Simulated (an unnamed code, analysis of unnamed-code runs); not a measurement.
## Vibrations at H_i in AlH3 (R-3c)

Aim: the vibrational modes that H_i brings to AlH3 (R-3c) at charge 0. Model: a cell of 64 host atoms with 1 H put in, relaxed beforehand.

Calculated with the unnamed code; plane-wave PAW DFT, r2SCAN; finite-displacement force constants among the atoms nearest to a defect, the others at rest; PAW set soft_1.

## (1) The structure

The cell holds 65 atoms: 16 Al and 49 H. Its edges and angles: a = 9.361 Å, b = 9.361 Å, c = 9.361 Å, α = 56.5°, β = 56.5°, γ = 56.5°. It derives from AlH3 (space group R-3c). Nearest the centre at fractional (0.091, 0.091, 0.091): H37 at 1.36 Å, H65 at 1.70 Å, H16 at 1.77 Å, H22 at 1.81 Å, H19 at 1.82 Å, H15 at 1.83 Å, H36 at 1.88 Å, Al2 at 2.16 Å.

The cell's shortest repeat is 8.9 Å.

## (2) Vibrational modes, charge 0, moment 1

Displacing only the atoms next to the defect is far cheaper than the whole cell and serves for modes that stay there; each atom costs up to six self-consistent solves.

The 7 atoms nearest to the defect's starting centre are displaced in turn, the others stay at rest.

phon.q0_M1/input.yaml reads:

```yaml
crystal:
  lattice:
    - [4.43078852, 2.55811698, 7.83939977]
    - [-4.43078852, 2.55811698, 7.83939977]
    - [0.0, -5.11623385, 7.8393998]
  atoms:
    - { symbol: Al, position: [0.25205478094, 0.24835279409, 0.24917689726] }
    - { symbol: Al, position: [0.00122186356, -0.00248915693, -0.00191652569] }
    - { symbol: H, position: [0.19149738573, 0.38163133323, 0.05347792998] }
    - { symbol: H, position: [0.3746667111, 0.05865777816, 0.18904034073] }
    - { symbol: H, position: [0.44394802068, 0.30581635755, 0.12306023298] }
    - { symbol: H, position: [0.12707752999, 0.43877615203, 0.30762892568] }
    - { symbol: H, position: [0.30406928593, 0.1171341915, 0.44592372391] }
    - { symbol: H, position: [0.05699221538, 0.19360762267, 0.36537224263] }
    - { symbol: Al, position: [0.25363560929, 0.24616923799, 0.74777653121] }
    - { symbol: Al, position: [0.00340179364, -0.00409616377, 0.49952089996] }
    - { symbol: H, position: [0.19275286346, 0.37020480615, 0.55954591221] }
    - { symbol: H, position: [0.37401413305, 0.05092443382, 0.69559643419] }
    - { symbol: H, position: [0.44479231283, 0.30502857704, 0.62341066771] }
    - { symbol: H, position: [0.12615115846, 0.44040656888, 0.81028482994] }
    - { symbol: H, position: [0.30987680774, 0.12510019007, 0.93954843847] }
    - { symbol: H, position: [0.05598312523, 0.19255437507, 0.88181596837] }
    - { symbol: Al, position: [0.25168259144, 0.74743373637, 0.24902229847] }
    - { symbol: Al, position: [0.01432317326, 0.53201073741, -0.02510371339] }
    - { symbol: H, position: [0.19089608696, 0.8749010435, 0.05825983927] }
    - { symbol: H, position: [0.3779841409, 0.55516825007, 0.19043721644] }
    - { symbol: H, position: [0.44214077398, 0.80742127548, 0.12363965879] }
    - { symbol: H, position: [0.12446700344, 0.93964208475, 0.30776966875] }
    - { symbol: H, position: [0.31099533384, 0.62145706933, 0.44060390154] }
    - { symbol: H, position: [0.06091785341, 0.68797239947, 0.37419096526] }
    - { symbol: Al, position: [0.25835971345, 0.75441867002, 0.74207844498] }
    - { symbol: Al, position: [0.00102838485, 0.49778045957, 0.49926670679] }
    - { symbol: H, position: [0.19865121176, 0.87556401387, 0.55168143895] }
    - { symbol: H, position: [0.37263056869, 0.5588284965, 0.69181173597] }
    - { symbol: H, position: [0.45503024188, 0.79455241304, 0.62363027266] }
    - { symbol: H, position: [0.13247346577, 0.94546975598, 0.80135917059] }
    - { symbol: H, position: [0.30837047944, 0.62686436821, 0.93880789746] }
    - { symbol: H, position: [0.05345052567, 0.72242700641, 0.86056667508] }
    - { symbol: Al, position: [0.7175797608, 0.23524542336, 0.27238863813] }
    - { symbol: Al, position: [0.50210636413, -0.00210635068, -0.00174588418] }
    - { symbol: H, position: [0.69441973185, 0.36859954412, 0.06399830441] }
    - { symbol: H, position: [0.86793607942, 0.05810372579, 0.1937761529] }
    - { symbol: H, position: [0.98183387119, 0.26598777346, 0.08354395437] }
    - { symbol: H, position: [0.63432905133, 0.43096800057, 0.3079556748] }
    - { symbol: H, position: [0.80914683962, 0.12338562514, 0.43704932253] }
    - { symbol: H, position: [0.52715216232, 0.1961387724, 0.38670244534] }
    - { symbol: Al, position: [0.75180491598, 0.24853915189, 0.74799377321] }
    - { symbol: Al, position: [0.49513260046, -0.0087598162, 0.50519107211] }
    - { symbol: H, position: [0.6927962095, 0.37391545197, 0.55685239885] }
    - { symbol: H, position: [0.87942475995, 0.05678435438, 0.6877366521] }
    - { symbol: H, position: [0.94318261922, 0.30640280293, 0.62363352425] }
    - { symbol: H, position: [0.62653859152, 0.43987186459, 0.8081499568] }
    - { symbol: H, position: [0.81079652184, 0.1225046056, 0.93963186362] }
    - { symbol: H, position: [0.561602765, 0.18863355136, 0.87306631755] }
    - { symbol: Al, position: [0.75091364888, 0.74887967988, 0.24898183451] }
    - { symbol: Al, position: [0.50072949907, 0.49862494527, -0.00169896724] }
    - { symbol: H, position: [0.69436609101, 0.87161093184, 0.05684496152] }
    - { symbol: H, position: [0.88093688917, 0.55519979999, 0.183265378] }
    - { symbol: H, position: [0.94373726888, 0.80563494817, 0.12420228745] }
    - { symbol: H, position: [0.62268004158, 0.9412331029, 0.30846246969] }
    - { symbol: H, position: [0.80969227027, 0.62300707704, 0.43912545118] }
    - { symbol: H, position: [0.56252738642, 0.68712222423, 0.36903645305] }
    - { symbol: Al, position: [0.75175024777, 0.7483047508, 0.7474517028] }
    - { symbol: Al, position: [0.50127102276, 0.49781787384, 0.4998372605] }
    - { symbol: H, position: [0.69072309032, 0.87694954779, 0.55547570509] }
    - { symbol: H, position: [0.87560187878, 0.55679837523, 0.69042403518] }
    - { symbol: H, position: [0.9445440577, 0.80474101659, 0.62389580787] }
    - { symbol: H, position: [0.62809256509, 0.93859575342, 0.80665496514] }
    - { symbol: H, position: [0.81859504545, 0.61525438437, 0.93933665726] }
    - { symbol: H, position: [0.56247670181, 0.68702100995, 0.87826504842] }
    - { symbol: H, position: [-0.01644472535, 0.26775589431, 0.16377833469] }
  host:
    repeats: [2, 2, 2]
    atoms:
      - { symbol: Al, position: [0.5, 0.5, 0.5] }
      - { symbol: Al, position: [0.0, 0.0, 0.0] }
      # ... 6 more atoms of the perfect host
basis:
  ecutwfc: 500
  xc_grid: 2
hamiltonian:
  xc: r2scan
  pseudopotentials: { kind: paw, paw: { folder: soft_1 } }
kpoints:
  mp_grid: { grid: [1, 1, 1] }
magnetization:
  spin_polarized: true
  initial_magnetization: 1
  spin_locking: { lock_magnetization: hard }
scf:
  occupations: { method: fermi_dirac, width: 0.01 }
  max_iter: 100
output: {}
checkpoint:
  read: "../q0_M1.relax_smeared.run"
  write: "../phon.q0_M1.run"
  compress: false
  write_wavefunctions: false
  write_every: 100000
phonons:
  supercell: [1, 1, 1]
  displaced_sites: [14, 15, 18, 21, 35, 36, 64]
```

Started as:

```sh
$ dft run input.yaml --threads 4 --pin off --max-ram 7536MiB --backend cpu --events-out ev --progress --plain --runs-dir out
```

Numbers of over 12 decimals in the logs are rounded to 6 here.

What it wrote:

```text
[... repeated set-up lines and file paths are left out, and long positions are rounded to six places ...]
Warning: basis.xc_grid 2: finite-displacement phonons take 5 at the least, and a number is run as typed, so the frequencies can be off [figures from the program's tests cut]
Warning: This run holds its total moment fixed (magnetization.spin_locking.lock_magnetization: hard) and mixes its density by anderson or broyden (scf.mixing.algorithm, typed or taken by auto). [...]
Engine: dft, aarch64-unknown-linux-gnu
Pseudopotentials: kind: paw
Pseudopotential: Al, paw, valence charge 3, recommended cutoff 500 eV (meta_gga), soft_1/Al.paw
Pseudopotential: H, paw, valence charge 1, recommended cutoff 500 eV (meta_gga), soft_1/H.paw
Functional definition: r2SCAN
  parameter k0 = 0.174
  parameter k1 = 0.065
  parameter a1 = 4.9479
  exchange = r2scan_x(k0 = k0, k1 = k1, a1 = a1)
  correlation = r2scan_c
Crystal: 65 atoms, lattice volume = 533.133 Å³
Basis set: ecut = 500 eV, 13517 PW (Γ), exchange–correlation on 144×144×144 points (8 copies of the dense FFT grid, shifted against one another)
Bands: 114, of which v1, the nominal top of the filled ones, is band 49 counted from 1 (48 counted from 0)
Symmetry: 1 space group operations
k-points: 1
Non-local potential: Al, projectors of the file, l = 0: 2, l = 1: 2, l = 2: 1
Non-local potential: H, projectors of the file, l = 0: 2, l = 1: 1
PAW form: soft (Blöchl's): semilocal exchange-correlation on the pseudo side does not see the compensation charge
PAW frozen core: Al, regenerated for the run's functional (the file was generated under x = pbe(κ = 0.804, μ = 0.219515), c = pbe(β = 0.066725))
PAW one-centre angular grid: Al, 302 points (default); XC on 160 Gauss nodes
PAW one-centre angular grid: H, 302 points (default); XC on 160 Gauss nodes
Initial density: read from a saved state, or passed on in memory by an earlier SCF of this step, an earlier step, the calling program or the single point that the run made first
Stability of the state it starts from, as read at its close in the collinear treatment: not read, because the mixer in use, unlike msr1, does not test its closes by its own steps (another_mixer); its run was given moments
Starting moments: Σ|m| = 1 μB on 65 of 65 sites; this step starts from the density that it was given
Initial wavefunctions: those read from a saved state, or passed on in memory by an earlier step or the calling program
Functional: x = r2scan, c = r2scan; τ floored in thin density (d = 2e-4 eV/Å³)
iter 1 solved again at ethr=4.64e-12 eV; its pass at ethr=3.10e-3 eV (dr2=4.50e-9 eV) is discarded
SCF iter   1: F=—  HF=-9429.454422 eV  |F-HF|=—  |Δ(HF+E_count)|=         —  Δρ=5.40e-7 (↑5.40e-7 ↓5.28e-7)  dr2=4.49e-9  dr2_τ=4.14e-11  dr2_m=3.88e-12  M=1.000 μB ∫|m|=1.222 μB  β_m=1.20  ethr=4.64e-12  ⟨swp⟩=1.0  Hψ=640  notcnv=0
preconditioner: auto → Resta (q_TF=auto, 2.054 Å⁻¹)  ε∞=2.7  [insulator: Δε(μ)=1.460 eV  Ē_g=12.208 eV  σ=0.010 eV  W_gap=1.00  n_scr=70 (ndim 8)  ℏωp=15.8 eV  f_vac=0.000  D(μ)=0.00/eV (n_scr^D=0)  ε∞_Penn≈2.7]
spin=Collinear: Resta preconditioning applied to the charge; magnetization (m = ρ↑ − ρ↓) channel mixes plain (no charge-response kernel on spin).
SCF iter   2: F=—  HF=-9429.454422 eV  |F-HF|=—  |Δ(HF+E_count)|=   1.85e-9  Δρ=3.99e-7 (↑3.99e-7 ↓3.99e-7)  dr2=2.47e-9  dr2_τ=2.41e-11  dr2_m=3.24e-13  M=1.000 μB ∫|m|=1.222 μB  β_m=1.20  ethr=4.63e-12  ⟨swp⟩=1.0  Hψ=228  notcnv=0  κ⁻¹=1.0e0(r=1)
SCF iter   3: F=—  HF=-9429.454422 eV  |F-HF|=—  |Δ(HF+E_count)|=   2.50e-9  Δρ=8.47e-8 (↑8.47e-8 ↓8.26e-8)  dr2=1.54e-10  dr2_τ=1.58e-11  dr2_m=1.18e-12  M=1.000 μB ∫|m|=1.222 μB  β_m=1.20  ethr=2.54e-12  ⟨swp⟩=2.0  Hψ=323  notcnv=0  κ⁻¹=1.8e-2(r=2)
[...]
SCF 40 converged in 5 iterations: F = -9429.454417 eV  dr2 = 3.13e-12
[...]
SCF 41 converged in 9 iterations: F = -9429.454397 eV  dr2 = 1.28e-12
[...]
SCF 42 converged in 5 iterations: F = -9429.454388 eV  dr2 = 3.28e-12
[...]
SCF 43 converged in 9 iterations: F = -9429.454354 eV  dr2 = 1.05e-12
[...]
SCF 44 converged in 5 iterations: F = -9429.454356 eV  dr2 = 4.08e-12
SCF converged after 2 iterations
Stability not checked: this state was not tested for a lower state beside it, because the mixer in use, unlike msr1, does not test its closes by its own steps (another_mixer; see scf.mixing.algorithm and scf.lower_state_search)
Magnetization: 1.0000 μB (49.0000 up, 48.0000 down)
Absolute magnetization: 1.2224 μB (∫|ρ↑−ρ↓|, with the PAW one-centre terms)
Spin contamination: 0.0015 ħ² per cell (⟨S²⟩ above its minimum at these occupations)
Per-site moments (μB) at R_I (Å): [(0.014634, 0.704114), (0.014635, 0.704116), (0.000336912, 0.702459), [... 62 left out ...]
Free energy (F): -9429.454422 eV
Harris-Foulkes:  -9429.454422 eV  (|F-HF|=9.09e-12)
Internal energy: -9429.454422 eV  (E = F + TS)
E sigma→0 (E₀):  -9429.454422 eV
Fermi energy:    3.926794 (↑ 4.545303, ↓ 2.487067) eV
--- Per-component energies (eV) ---
  E_band       = -224.561850
  E_kinetic    = 1082.146277
  E_local      = -686.314012  (includes V_loc(G=0)·N_el)
  E_nonlocal   = 171.259963
  E_hartree    = 196.800715
  E_xc         = -1020.106182
  E_vxc        = -1137.700787  (∫ρ·V_xc dr)
  E_paw        = -7629.232371  (= ΣΔE_a)
  E_vpaw       = -94.330639  (= ΣTr[D̂ρ^β])
  E_aug_tail   = -0.004154  (compensation charges beyond the density's cutoff)
  E_vtau       = 46.780067  (kinetic-family band-sum trace: ∫τ·v_τ [+ j·A + Jᵃ·Aᵃ] dr)
  E_ewald      = -1543.042930
  E_core_change = -0.961729  (= ΣΔE_core)
  E_smearing   = -0.000000  (= −TS)
  E_closure    = 0.000000  (closes the sum)
  Σ components = -9429.454422   (vs F -9429.454422, Δ=0.00e0)
--- Forces (eV/Å), atoms counted from 1 ---
  atom   1  Al    -0.00033840     0.00060155     0.00001067
  atom   2  Al    -0.00025066    -0.00128454     0.00015338
  [... 6 atoms left out ...]
  atom   9  Al     0.00082579     0.00098556     0.00007288
  [... 5 atoms left out ...]
  atom  15  H      0.00071028     0.00044661     0.00013050
  atom  16  H     -0.00112173    -0.00097158     0.00050694
  atom  17  Al    -0.00064426    -0.00024004     0.00000332
  [... 1 atom left out ...]
  atom  19  H     -0.00015522     0.00028588    -0.00042147
  [... 2 atoms left out ...]
  atom  22  H      0.00066082    -0.00010383    -0.00028746
  [... 13 atoms left out ...]
  atom  36  H      0.00092729     0.00036382    -0.00001297
  atom  37  H      0.00035688    -0.00195680     0.00061845
  [... 27 atoms left out ...]
  atom  65  H      0.00090137     0.00188785    -0.00058376
  max |Σ_I F_I| component: 1.53e-4 eV/Å
--- Band table (eV) ---
  k-point 0 ↑: bands = ["-8.2725", "-6.9544", "-6.0145", "-5.7477", [... 106 left out ...] "13.2088", "13.5608", "13.7063", "13.8378"]
  k-point 0 ↓: bands = ["-8.1994", "-6.8924", "-5.9530", "-5.6803", [... 106 left out ...] "13.2426", "13.5917", "13.7296", "13.9117"]
--- Phonons: 42 displaced members + reference (amplitude 0.0025 Å, Σ member SCF iterations 287) ---
  symmetry images taken by strict's conditions (phonons.symmetry_images: auto; settled by no image being taken that strict refuses)
  force constants formed among 7 of 65 sites (H 14, H 15, H 18, H 21, H 35, H 36, H 64); the other 58 at rest. The modes move the named sites alone.
  the frequencies, the zero-point energy and the sums are of the block with the acoustic sum rule laid on its rows. Row sums over every site: 1.7e-3 eV/Å² at the most
  transpose residual: 4.0e-4 eV/Å²
  largest component of a force at the reference: 2.0e-3 eV/Å on a named site, 1.3e-3 eV/Å on a site at rest
  frequencies among the named sites at Γ of the cell (cm⁻¹): 401.74 424.21 535.14 611.64 683.07 712.98 733.58 741.55 811.86 814.63 896.82 943.83 967.71 988.71 1003.25 1592.26 1650.18 1729.61 1762.02 1802.70 3950.88
  unstable modes among the named sites: 0
  frequencies as built, with no sum rule (cm⁻¹): 401.74 424.17 535.12 611.62 683.05 712.96 733.53 741.52 811.84 814.63 896.80 943.82 967.69 988.70 1003.23 1592.32 1650.17 1729.67 1762.06 1802.59 3950.88
  zero-point energy: 1.472831 eV/cell   skipped modes (ω ≤ 0): 0
  not written: the harmonic force-constant file, the file of eigenvectors (these modes' are written with the force constants), the density of states and the dispersion, which are of every site
```

Wall time 6.4 min (4 threads of Arm Neoverse V1, shared host); peak memory 1.2 GiB; 24 min of CPU time.

Frequencies (cm⁻¹): 402, 424, 535, 612, 683, 713, 734, 742, 812, 815, 897, 944, 968, 989, 1003, 1592, 1650, 1730, 1762, 1803, 3951.

The highest modes, neighbours within 0.3 cm⁻¹ together, with the atoms that hold the largest share of the mass-weighted motion:

```csv
mode (cm⁻¹),modes,mostly on,share
3951,1,2 H atoms,1.00
1803,1,4 H atoms,0.99
1762,1,4 H atoms,0.99
1730,1,3 H atoms,0.96
1650,1,3 H atoms,0.99
1592,1,4 H atoms,0.99
1003,1,4 H atoms,1.00
989,1,5 H atoms,1.00
968,1,3 H atoms,0.97
944,1,4 H atoms,0.99
897,1,3 H atoms,0.95
815,1,3 H atoms,0.95
```

Displacements in the mode at 3951 cm⁻¹, the longest set to 1:

```csv
atom,x,y,z
H37,0.01,0.53,-0.85
H65,0.01,-0.53,0.85
```

## (3) Summary of results

- atoms displaced: 7
- highest modes: 3951, 1803, 1762, 1730 cm⁻¹
- highest mode lies on: 2 H atoms, share 1.00

What this shows: The highest mode among the displaced atoms lies at 3951 cm⁻¹, with a share of 1.00 on 2 H atoms. More than 3 % above the host's highest zone-centre mode (2039 cm⁻¹, from a linear-response run of the host's unit cell, which may be at another functional or a lower cutoff, so it is good to some per cent) lie 3951 cm⁻¹ (2 H atoms). A mode above the host's spectrum can't spread into the crystal, and holding atoms can only lower the highest mode, so that one is local unless the host has higher modes off the zone centre. In the relaxed cell the nearest neighbours of H37 are H65 at 0.77 Å, H16 at 1.99 Å and Al33 at 2.17 Å. Whether the electrons beyond those of H⁺ bind to the hydrogen or fill the cell's lowest conduction state wasn't tested here; in the second case these are the modes of H⁺ beside free electrons. The highest mode is shared by several hydrogen atoms, so no shift for one replaced atom is given for it. Limits: harmonic modes at zero temperature, the far atoms held, one cell of 65 atoms sampled at the zone centre, and r2SCAN's own bond lengths, which move frequencies by a few per cent. The run warns that the grid of the exchange–correlation energy is coarse for finite displacements.

[Logs are printed without paths, hosts, clocks, repeated set-up lines and the standing remarks that a program may print on its own settings, such as how far it seeks lower states.]

[Hosts, paths, dates, database ids (printed as entryN), source tags and the programs' standing remarks are cut or masked in the printed files.]

[For some hosts the program warned that the k-mesh of the response run may be too coarse for force constants and the static dielectric constant; such warnings are not shown here.]
